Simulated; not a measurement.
# Al_Hf in HfO2 (P2_1/c), charge +1, part 2 of 2

Wanted: the geometry of Al_Hf at charge +1 in HfO2 (P2_1/c), and the states that it brings. We take a cell of 96 host atoms with 1 Hf taken out and 1 Al put in.

Plane-wave PAW DFT, r2SCAN; relaxation and single points of a defect supercell at fixed charge in a uniform background.

So far: Set-up; Relaxation, r2SCAN.

### 3. Single point

Level of this step: plane-wave PAW DFT, r2SCAN; single point of a charged defect supercell on the structure relaxed with r2SCAN; PAW set soft_1.

The relaxed structure is kept and the sampling changed to a 2×2×2 shifted mesh. This run also reports how far each state near the gap is spread, and the spin density at the nuclei.

The sampling is now a 2×2×2 shifted mesh.

The input, qp1_M2.point/input.yaml:

```yaml
crystal:
  checkpoint: "../qp1_M2.relax.run"
  host: checkpoint
total_charge: 1
basis:
  ecutwfc: 500
  xc_grid: 2
hamiltonian:
  xc: r2scan
  pseudopotentials: { kind: paw, paw: { folder: soft_1 } }
kpoints:
  mp_grid: { grid: [2, 2, 2], shift: [0.5, 0.5, 0.5] }
magnetization:
  spin_polarized: true
  initial_magnetization: 2
  spin_locking: { lock_magnetization: hard }
scf:
  occupations: { method: fermi_dirac, width: 0.01 }
  max_iter: 80
output:
  forces: true
  eigenvalues: true
  charged_corrections:
    epsilon: [[5.04, 0.0, 0.14], [0.0, 5.07, 0.0], [0.14, 0.0, 4.75]]
    static_epsilon: [[20.65, 0.0, 1.35], [0.0, 18.84, 0.0], [1.35, 0.0, 15.26]]
    defect_position: [0.638089, 0.520914, 0.604131]
  eigenstates: { localisation: true }
  populations: true
  efg: {}
checkpoint:
  read: "../qp1_M2.relax.run"
  write: "../qp1_M2.point.run"
  compress: false
  write_wavefunctions: false
  write_every: 100000
```

Started as:

```console
> dft run input.yaml --threads 5 --pin off --max-ram 37683MiB --backend cuda --events-out ev --progress --plain --runs-dir out
```

Numbers of over 12 decimals in the logs are rounded to 6 here.

The log of the run:

```text
[...]
crystal.checkpoint: the structure is that of <dir>, a `relax` run, at its step 11: its result, under r2scan at a charge of 1 e; 96 atoms read, 0 with a starting moment; crystal.structure_sha256 for this input is
Hf: output.efg is read without spin–orbit coupling, which moves field gradients at and beside such atoms by some per cent and up to a factor of two; PAW files take it under magnetization.noncollinear and magnetization.spin_orbit
[...]
concurrent solve slots: 4 of 5 are kept, ahead of what memory takes: no pass of the eigensolver takes more rounds on 4
[...]
GPU FFT provider: cuFFT
GPU libraries: cuBLAS 13.8.2, cuFFT 12.4.0, cuSOLVER 12.3.4
Crystal: 96 atoms, lattice volume = 1107.655 Å³
Basis set: ecut = 500 eV, 28081 PW (Γ), exchange–correlation on 150×160×160 points (8 copies of the dense FFT grid, shifted against one another)
Bands: 717, of which v1, the nominal top of the filled ones, is band 596 counted from 1 (595 counted from 0)
Symmetry: 1 space group operations
[...]
k-points: 4 of 8 (time reversal used)
[...]
Stability of the state it starts from, as read at its close in the collinear treatment: not read, because the mixer in use, unlike msr1, does not test its closes by its own steps (another_mixer); its run was given moments
Starting moments: Σ|m| = 2 μB on 96 of 96 sites; this step starts from the density that it was given
[...]
GPU buffer pool allocated for 480000 grid points (all kernels)
[...]
SCF iter  12: F=-524882.559251 eV  HF=-524882.559251 eV  |F-HF|=8.15e-10  |Δ(HF+E_count)|=   5.82e-9  Δρ=7.15e-7 (↑6.21e-7 ↓7.15e-7)  dr2=1.56e-8  dr2_τ=2.58e-10  dr2_m=4.85e-10  M=2.000 μB ∫|m|=2.465 μB  ethr=6.14e-12  ⟨swp⟩=3.0  Hψ=14524  notcnv=0
SCF 1 converged in 12 iterations: F = -524882.559251 eV  dr2 = 1.56e-8
[...]
some or all of what a close reads of its open shells is tried by no SCF: some or all of their fillings by name were not asked, since the model of its bands would take too long in so large a cell. [...]
this state was not tested for a lower state beside it, because the mixer in use, unlike msr1, does not test its closes by its own steps (another_mixer; see scf.mixing.algorithm and scf.lower_state_search)
SCF converged after 12 iterations
Magnetization: 2.0000 μB (597.0000 up, 595.0000 down)
Absolute magnetization: 2.4724 μB (∫|ρ↑−ρ↓|, with the PAW one-centre terms)
[...]
Per-site moments (μB) at R_I (Å): [(-0.00170859, 0.844302), (-0.0015552, 0.841279), (-0.00020156, 0.842639), [... 93 left out ...]
Free energy (F): -524882.559251 eV
[...]
Internal energy: -524882.559215 eV  (E = F + TS)
E sigma→0 (E₀):  -524882.559233 eV
Entropy (-TS):   -0.000036 eV (-0.000 meV/atom)
Fermi energy:    12.246670 (↑ 14.584619, ↓ 12.246385) eV
[...]
--- Forces (eV/Å), atoms counted from 1 ---
  atom   1  Hf    -0.01584855    -0.00339143     0.00195165
  atom   2  Hf     0.00463126     0.00465087     0.00121793
  [... 19 atoms left out ...]
  atom  22  O     -0.00928562    -0.00898269    -0.01037215
  [... 30 atoms left out ...]
  atom  53  O     -0.00222623     0.00967891    -0.00073526
  [... 14 atoms left out ...]
  atom  68  O      0.00718620     0.00676004     0.00186800
  [... 4 atoms left out ...]
  atom  73  Hf     0.00485961    -0.00710796    -0.00071316
  [... 10 atoms left out ...]
  atom  84  O      0.00122489     0.01182170    -0.00773860
  [... 3 atoms left out ...]
  atom  88  Al    -0.01327410    -0.00045287     0.00906363
  [... 1 atom left out ...]
  atom  90  O     -0.00320018     0.00298406    -0.01679093
  atom  91  O      0.00652346    -0.00055133     0.00717527
  [... 1 atom left out ...]
  atom  93  O      0.00281480    -0.00043921     0.00487606
  [... 3 atoms left out ...]
  max |Σ_I F_I| component: 1.41e-3 eV/Å
--- PAW observables at the nuclei: V_zz in 10²¹ V/m², potentials from the cell's mean, atoms counted from 1 ---
  [... 2 lines on atoms farther from the defect left out ...]
  atom   2  Hf V_zz =   +14.145737   η = 0.1356   by run symmetry: allowed
            electrostatic potential = -14184.860476 V   contact ρ = 8672076.413033 e/Å³   contact ρ_s (e/Å³): all electrons -0.160654, valence -0.150829
  [... 38 lines on atoms farther from the defect left out ...]
  atom  22  O  V_zz =    +1.984055   η = 0.8842   by run symmetry: allowed
[...]
atom  53  O  V_zz =    +1.981223   η = 0.4613   by run symmetry: allowed
[...]
atom  68  O  V_zz =    +2.700623   η = 0.3199   by run symmetry: allowed
[...]
atom  73  Hf V_zz =   +15.144493   η = 0.3888   by run symmetry: allowed
[...]
atom  84  O  V_zz =    -0.917349   η = 0.4926   by run symmetry: allowed
[...]
atom  88  Al V_zz =    +1.648711   η = 0.5577   by run symmetry: allowed
[...]
atom  90  O  V_zz =    -1.979806   η = 0.4216   by run symmetry: allowed
[...]
atom  91  O  V_zz =    +1.700077   η = 0.7096   by run symmetry: allowed
[...]
atom  93  O  V_zz =   +16.208391   η = 0.3479   by run symmetry: allowed
[...]
F Makov-Payne    = n/a  (the rows are of the electrons' constant alone; dft place-levels tells what screens the charge)
[...]
--- Band table (eV; the first three rows and the last of 8) ---
[...]
[... further k-points left out ...]
--- Löwdin populations: 96 sites ---
  site symbol       q [e]    m [muB]
     0     Hf     24.4787    -0.0079
     1     Hf     24.4743    -0.0069
  [... 19 atoms left out ...]
    21      O      6.7070     0.1033
  [... 30 atoms left out ...]
    52      O      6.7337     0.0015
  [... 14 atoms left out ...]
    67      O      6.7514     0.0134
  [... 4 atoms left out ...]
    72     Hf     24.4653    -0.0044
  [... 10 atoms left out ...]
    83      O      6.7001     0.0476
  [... 3 atoms left out ...]
    87     Al      1.7639    -0.0176
  [... 1 atom left out ...]
    89      O      6.6561     0.0787
    90      O      6.7539     0.0155
  [... 1 atom left out ...]
    92      O      6.5008     0.7017
  [... 3 atoms left out ...]
  spilling = 0.002724 (of n_electrons = 1192.000000)
```

Wall time 48 s (1 × NVIDIA H100 80GB HBM3 with 5 threads of AMD EPYC 7R13 (Zen 3), shared host); peak memory 5.2 GiB.

Under r2SCAN at a 2×2×2 shifted mesh the largest force component on this structure is 0.03 eV/Å.

From eigenstates.tsv, first k-point; energies on the run's zero. The participation number counts the atoms that a state is spread over, of 96; bands count from 0.

```tsv
spin	band	energy (eV)	occupation	participation	largest share on	share
down	589	11.881	1.00	38.0	O22	0.07
down	590	11.897	1.00	32.4	O59	0.08
down	591	11.957	1.00	43.9	O22	0.07
down	592	12.012	1.00	35.2	O21	0.06
down	593	12.096	1.00	26.5	O90	0.09
down	594	12.155	1.00	18.2	O90	0.19
down	595	12.330	0.00	17.7	O95	0.13
down	596	12.745	0.00	2.8	O93	0.58
down	597	17.102	0.00	60.5	Hf50	0.04
down	598	17.163	0.00	61.2	Hf37	0.03
down	599	17.281	0.00	65.4	Hf61	0.03
up	591	11.814	1.00	46.4	O57	0.05
up	592	11.863	1.00	41.4	O90	0.05
up	593	11.907	1.00	45.1	O23	0.05
up	594	11.940	1.00	17.6	O90	0.19
up	595	12.067	1.00	23.6	O59	0.07
up	596	12.134	1.00	23.5	O34	0.06
up	597	17.102	0.00	60.3	Hf50	0.04
up	598	17.161	0.00	59.9	Hf39	0.04
up	599	17.276	0.00	64.4	Hf61	0.03
up	600	17.393	0.00	54.4	Hf39	0.06
up	601	17.464	0.00	52.3	Hf25	0.04
```

Under r2SCAN at the first k-point of a 2×2×2 shifted mesh, the highest filled state is spin down, spread over 18 of 96 atoms, and the lowest empty one, 0.17 eV above it, is spin down, spread over 18 of 96 atoms.

Valence electrons by atom (Löwdin), nearest atoms first, with the excess over far atoms of the same element, which can also hold differences between inequivalent host sites (the log counts sites from 0):

```tsv
atom	distance from the centre (Å)	electrons	excess
Al88	0.32	1.764	-
O93	1.82	6.501	-0.192
O68	1.94	6.751	0.059
O91	1.96	6.754	0.061
O22	2.01	6.707	0.015
O84	2.09	6.700	0.008
O53	2.21	6.734	0.041
O90	2.58	6.656	-0.036
```

The largest moments in the atoms' spheres: O93 0.60, O95 0.15, O94 0.09, O22 0.09, O24 0.07, O90 0.07 μB.

Isotropic hyperfine couplings from the contact spin densities (Fermi contact term with core polarisation, no dipolar part), the largest:

```tsv
atom	isotope	distance from the centre (Å)	contact spin density (e/Å³)	A (MHz)
O93	17O	1.82	0.713	-32.0
Al88	27Al	0.32	-0.111	-9.5
Hf85	177Hf	3.45	-0.576	-7.7
O95	17O	5.05	0.168	-7.5
Hf39	177Hf	3.91	-0.537	-7.2
O22	17O	2.01	0.151	-6.8
O96	17O	3.74	0.111	-5.0
O94	17O	5.32	0.105	-4.7
O24	17O	6.59	0.0920	-4.1
Hf87	177Hf	3.37	-0.296	-4.0
```

From the caveats of place-levels on the r2SCAN run of this state at a 2×2×2 shifted mesh, each cut to its opening words:

- charge +1 (2 μB): it parts from the run at its places by a charge that spreads by about 3.2 Å along one vector (1.8 Å or more is wide), by its potential at epsilon [[5.04, 0, [...]
- charge +1 (2 μB): its displacements don't fall off away from the defect: farther atoms stand 0.026 Å off the host's places
- charge +1 (2 μB): flagged: stability check not made

### 4. Outcome

```json
{
 "charge": "+1",
 "total moment": "2.00 μB, locked in the input",
 "energy gained in the first finished relaxation of this state as set up": "2.94 eV, from the randomly displaced start",
 "largest displacement from the ideal sites": "0.34 Å",
 "neighbours of Al88": "O 1.85, O 1.93, O 1.97, O 2.02, O 2.02, O 2.04 Å",
 "correction by place-levels, image charge and alignment (r2SCAN)": "-0.25 eV",
 "move of Al88 off its site": "0.32 Å",
 "highest filled state at the first k-point": "spin down, spread over 18 of 96 atoms",
 "lowest empty state at the first k-point": "0.17 eV above it, spin down, spread over 18 of 96 atoms",
 "largest moment in an atom's sphere": "0.60 μB on O93",
 "largest contact hyperfine coupling": "-32 MHz (17O, O93)"
}
```

**Reading.** At charge +1 the cell relaxes by 2.94 eV from its start (a figure that depends in part on that start) in its first finished relaxation; after the last one (r2SCAN) atoms stand up to 0.34 Å from the ideal sites; at the first k-point the highest filled state is spread over 18 of 96 atoms and the lowest empty one lies 0.17 eV above it. place-levels (r2SCAN) holds charge +1 at 2 μB (lowest) and 0 μB (0.17 eV over the lowest), and puts (+1/0) at 0.06 eV (no change of the lowest state) above the valence top, with a gap of 4.60 eV. The energy fell by 2.938 eV from the randomly displaced start; against the sites as typed, O90 ends farthest off, by 0.34 Å, once the mean shift is taken out. Against a neutral run at the same places, place-levels reads the difference in charge as wide (3.18 Å where it is widest against the cell, wide from 1.79 Å); the carrier so read can be that of either run. Keep in mind: r2SCAN makes the gap too small and tends to spread out bound carriers; spin–orbit coupling, which can matter with heavy atoms, is left out.

[Logs are printed without paths, hosts, clocks, repeated set-up lines and the standing remarks that a program may print on its own settings, such as how far it seeks lower states.]

[Hosts, paths, dates, database ids (printed as entryN), source tags and the programs' standing remarks are cut or masked in the printed files.]

[A defect's name tells the site on which it was built; relaxed atoms can leave that site.]

[For some hosts the program warned that the k-mesh of the response run may be too coarse for force constants and the static dielectric constant; such warnings are not shown here.]
